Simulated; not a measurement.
# Magnetic state of EuCd2As2 from several starts, part 2 of 2

Aim: find out whether EuCd2As2 carries moments, and which collinear order costs least.

Plane-wave spin-polarised DFT; first run at LDA with U = 6 eV on Eu f; each input names its own settings.

So far. Step 2 (Order 1, typed as ferro +): The run ends ferromagnetic, with moments up to 6.90 μB.

## 3. Order 2, typed as antiferro q=(0,1/2,0) +−

Level of this step: LDA with U = 6 eV on Eu f; plane-wave spin-polarised DFT, collinear, default PAW files, self-consistent single point.

Wavevectors q are in fractions of the reciprocal vectors of the first cell as typed.

Now an order with opposed moments, at the same cutoff and smearing.

This order needs a doubled cell of 10 atoms.

Contents of input.yaml:

```yaml
crystal:
  lattice:
    - [4.4703698436, 0.0, 0.0]
    - [-4.4703698436, 7.7429076978, 0.0]
    - [0.0, 0.0, 7.27756699]
  atoms:
    - { symbol: Eu, position: [0.0, 0.0, 0.0], spin: 7.0 }
    - { symbol: Eu, position: [0.0, 0.5, 0.0], spin: -7.0 }
    - { symbol: Cd, position: [0.66666667, 0.166666665, 0.3652425] }
    - { symbol: Cd, position: [0.66666667, 0.666666665, 0.3652425] }
    - { symbol: Cd, position: [0.33333333, 0.333333335, 0.6347575] }
    - { symbol: Cd, position: [0.33333333, 0.833333335, 0.6347575] }
    - { symbol: As, position: [0.66666667, 0.166666665, 0.75573795] }
    - { symbol: As, position: [0.66666667, 0.666666665, 0.75573795] }
    - { symbol: As, position: [0.33333333, 0.333333335, 0.24426205] }
    - { symbol: As, position: [0.33333333, 0.833333335, 0.24426205] }
magnetization:
  spin_polarized: true
kpoints:
  mp_grid: { grid: [12, 6, 6] }
hamiltonian:
  xc: lda
  hubbard: { sites: [{ species: Eu, l: f, u_eff: 6.0 }] }
scf:
  occupations: { method: fermi_dirac, width: 0.15 }
  lower_state_search: "off"
checkpoint:
  write: ground.run
  compress: false
  write_wavefunctions: false
  write_every: 100000
```

Command:

```bash
$ dft run input.yaml --threads 4 --pin off --max-ram 8192MiB --backend cpu --events-out ev --progress --plain --runs-dir out
```

Numbers of over 12 decimals in the logs are rounded to 6 here.

The program printed:

```text
[...]
Crystal: 10 atoms, lattice volume = 251.903 Å³
Basis set: ecut = 420 eV, 4943 PW (Γ)
Bands: 113, of which v1, the nominal top of the filled ones, is band 87 counted from 1 (86 counted from 0)
Symmetry: 4 space group operations
[...]
k-points: 134 of 432
[...]
Starting moments: Σ|m| = 14 μB on 2 of 10 sites
Starting magnetic order: antiferromagnet; a translation exchanges its spin sublattices: spin-degenerate at every k-point
[...]
SCF iter   1: F=—  HF=-68703.583936 eV  |F-HF|=—  |Δ(HF+E_count)|=         —  Δρ=1.64e-1 (↑1.64e-1 ↓1.64e-1)  dr2=1.88e1  dr2_m=5.97e1  M=0.000 μB ∫|m|=14.844 μB  β_m=1.00  ethr=3.10e-3  ⟨swp⟩=5.7  Hψ=49936  notcnv=0  defer=3
[...]
SCF iter  13: F=-68703.213325 eV  HF=-68703.213325 eV  |F-HF|=5.03e-9  |Δ(HF+E_count)|=   2.02e-7  Δρ=1.74e-6 (↑1.74e-6 ↓1.74e-6)  dr2=2.39e-8  dr2_m=8.97e-10  M=0.000 μB ∫|m|=14.251 μB  ethr=5.75e-11  ⟨swp⟩=13.9  Hψ=73091  notcnv=0
SCF 1, on 113 bands, converged in 13 iterations: F = -68703.213325 eV; the run's SCF on all bands comes behind
[...]
SCF converged after 13 iterations
Magnetization: 0.0000 μB (87.0000 up, 87.0000 down)
Absolute magnetization: 14.2539 μB (∫|ρ↑−ρ↓|, with the PAW one-centre terms)
[...]
Per-site moments (μB) at R_I (Å): [(6.897475, 1.292737), (-6.897475, 1.292737), (0.00239821, 1.124892), (-0.00239821, 1.124892), (-0.00239821, 1.124892), (0.00239821, 1.124892), (-0.00301696, 1.124892), (0.00301696, 1.124892), (0.00301696, 1.124892), (-0.00301696, 1.124892)]
Free energy (F): -68703.213325 eV
[...]
Internal energy: -68703.183083 eV  (E = F + TS)
E sigma→0 (E₀):  -68703.198204 eV
Entropy (-TS):   -0.030243 eV (-3.024 meV/atom)
Fermi energy:    11.082023 eV
[...]
--- Band table (eV; the first three rows and the last of 268) ---
  k-point 0 ↑: bands = [... 83 lower, 9.4099, 10.7365, 10.8311, 10.9162, 10.9184, 11.3869, 11.6321, 12.9963, ... 22 higher]
  k-point 1 ↑: bands = [... 83 lower, 9.6016, 10.0399, 10.7822, 10.7846, 11.0417, 11.7113, 11.8174, 12.8639, ... 22 higher]
  k-point 2 ↑: bands = [... 83 lower, 9.7197, 9.8521, 10.4975, 10.5001, 11.0424, 11.9108, 12.2312, 12.4842, ... 22 higher]
  k-point 133 ↓: bands = [... 83 lower, 9.1716, 9.2775, 9.4740, 9.7234, 12.4712, 12.6444, 12.7111, 12.8279, ... 22 higher]
Bands: 115, of which v1, the nominal top of the filled ones, is band 87 counted from 1 (86 counted from 0)
[...]
SCF iter   1: F=—  HF=-68703.213449 eV  |F-HF|=—  |Δ(HF+E_count)|=         —  Δρ=1.92e-6 (↑1.92e-6 ↓1.92e-6)  dr2=2.98e-8  dr2_m=9.10e-10  M=0.000 μB ∫|m|=14.251 μB  β_m=0.30  ethr=1.16e-7  ⟨swp⟩=3.1  Hψ=99650  notcnv=0
eigensolver tolerance schedule: the retry pair's looser diagonalisation over-reported the residual by 6777.86 of it (diagonalisation noise at 0.34 of the residual, at the tolerance the schedule requests for it); recorded, not acted on — ethr = c·dr2/N_el stays at c = 1.0e-1
[...]
SCF iter   2: F=—  HF=-68703.213325 eV  |F-HF|=—  |Δ(HF+E_count)|=   1.24e-4  Δρ=1.26e-6 (↑1.26e-6 ↓1.26e-6)  dr2=1.48e-8  dr2_m=5.56e-10  M=0.000 μB ∫|m|=14.251 μB  β_m=0.61  ethr=1.71e-11  ⟨swp⟩=10.4  Hψ=77922  notcnv=0
SCF iter   3: F=-68703.213325 eV  HF=-68703.213325 eV  |F-HF|=6.66e-9  |Δ(HF+E_count)|=   8.09e-9  Δρ=1.01e-6 (↑1.01e-6 ↓1.01e-6)  dr2=9.79e-9  dr2_m=4.96e-10  M=0.000 μB ∫|m|=14.251 μB  ethr=8.49e-12  ⟨swp⟩=1.1  Hψ=41047  notcnv=0
SCF 2 converged in 3 iterations: F = -68703.213325 eV  dr2 = 9.79e-9
SCF converged after 16 iterations (13 of them on 113 bands)
Magnetization: 0.0000 μB (87.0000 up, 87.0000 down)
Absolute magnetization: 14.2539 μB (∫|ρ↑−ρ↓|, with the PAW one-centre terms)
[...]
Per-site moments (μB) at R_I (Å): [(6.897470, 1.292737), (-6.897470, 1.292737), (0.00239811, 1.124892), (-0.00239811, 1.124892), (-0.00239811, 1.124892), (0.00239811, 1.124892), (-0.00301677, 1.124892), (0.00301677, 1.124892), (0.00301677, 1.124892), (-0.00301677, 1.124892)]
Free energy (F): -68703.213325 eV
[...]
Internal energy: -68703.183082 eV  (E = F + TS)
E sigma→0 (E₀):  -68703.198204 eV
Entropy (-TS):   -0.030243 eV (-3.024 meV/atom)
Fermi energy:    11.082025 eV
[...]
--- Band table (eV; the first three rows and the last of 268) ---
  k-point 0 ↑: bands = [... 83 lower, 9.4099, 10.7365, 10.8311, 10.9162, 10.9184, 11.3869, 11.6321, 12.9963, ... 24 higher]
  k-point 1 ↑: bands = [... 83 lower, 9.6016, 10.0399, 10.7822, 10.7846, 11.0417, 11.7113, 11.8174, 12.8639, ... 24 higher]
  k-point 2 ↑: bands = [... 83 lower, 9.7197, 9.8521, 10.4975, 10.5001, 11.0424, 11.9108, 12.2312, 12.4842, ... 24 higher]
  k-point 133 ↓: bands = [... 83 lower, 9.1717, 9.2776, 9.4740, 9.7234, 12.4712, 12.6444, 12.7111, 12.8279, ... 24 higher]
Occupation matrices written to <dir>
```

Wall time 2.2 min (4 threads of Arm Neoverse V2, shared host); peak memory 5.1 GiB; 8.9 min of CPU time.

Site moment by atom:

```tsv
atom	site moment (μB)
Eu1	6.90
Eu2	-6.90
Cd3	0.00
Cd4	0.00
Cd5	0.00
Cd6	0.00
As7	0.00
As8	0.00
As9	0.00
As10	0.00
```

The run ends antiferromagnetic, with moments up to 6.90 μB, 0.360 meV an atom above the first run in free energy.

## 4. Ranking

Lowest of the starts tried; no proof of the ground state. Ranking, by row:

```tsv
typed order	final state	order kept	energy over the lowest (meV an atom)	energy (meV a magnetic atom)	largest moment (μB)	net moment (μB a cell)	atoms
ferro +	ferromagnetic	yes	0	0	6.896	6.994	5
antiferro q=(0,1/2,0) +-	antiferromagnetic	yes	0.36	1.801	6.897	0	10
```

## 5. What came out

```yaml
lowest_state_found: ferromagnetic (typed ferro +)
largest_site_moment_in_that_state: 6.90 μB
net_moment_a_cell_in_that_state: 6.99 μB
next_state: antiferromagnetic, 1.80 meV a magnetic atom higher
```

What this shows: Of the runs that finished, the ferromagnetic state from the start «ferro +» lies lowest, with moments up to 6.90 μB, 1.8 meV a magnetic atom below the next, an antiferromagnetic state. The two lowest states lie so close that the mesh, the functional or spin–orbit coupling could swap them. The moments on Eu change by no more than 1 % between the orders, so they keep their size.

**Limits.** Only free energies at a smearing of 0.15 eV are compared; with states at the Fermi level the differences shift at zero width. Only the starts of this study were tried; further patterns, canted and longer-period orders are not in the ranking. Computed site moments are spin alone, and a bulk measurement is set against the net moment of the parallel state; measured ones hold the orbital part as well. The cell is a computed entry of a database, at its computed volume; whether it is the phase that this substance takes at low temperature was not checked, so the results belong to this structure alone. The program's own search for lower states was off in the run that this rests on. The 4f shell is half filled, so it carries no orbital moment to first order.

Computed beside measured:

| quantity | measured | LDA with U = 6 eV on Eu f |
| --- | --- | --- |
| moment (net of the parallel state, a Eu) (μB) | 7 | 6.99 (-0.1 %) |

Measured values from arxiv:2301.08014 (2023).

How well it matches: The moment is off by -0.1 %. No cell relaxation is part of this session.

[Logs and program files are shortened in this print: banners, set-up blocks, solver, clock and traceback lines can be left out without a mark of their own.]

[Logs are printed without paths, hosts, clocks, repeated set-up lines and the standing remarks that a program may print on its own settings, such as how far it seeks lower states.]

[Hosts, paths, dates, database ids (printed as entryN), source tags and the programs' standing remarks are cut or masked in the printed files.]

[Where a cell is said to come from a database of computed structures, the database is the Materials Project.]
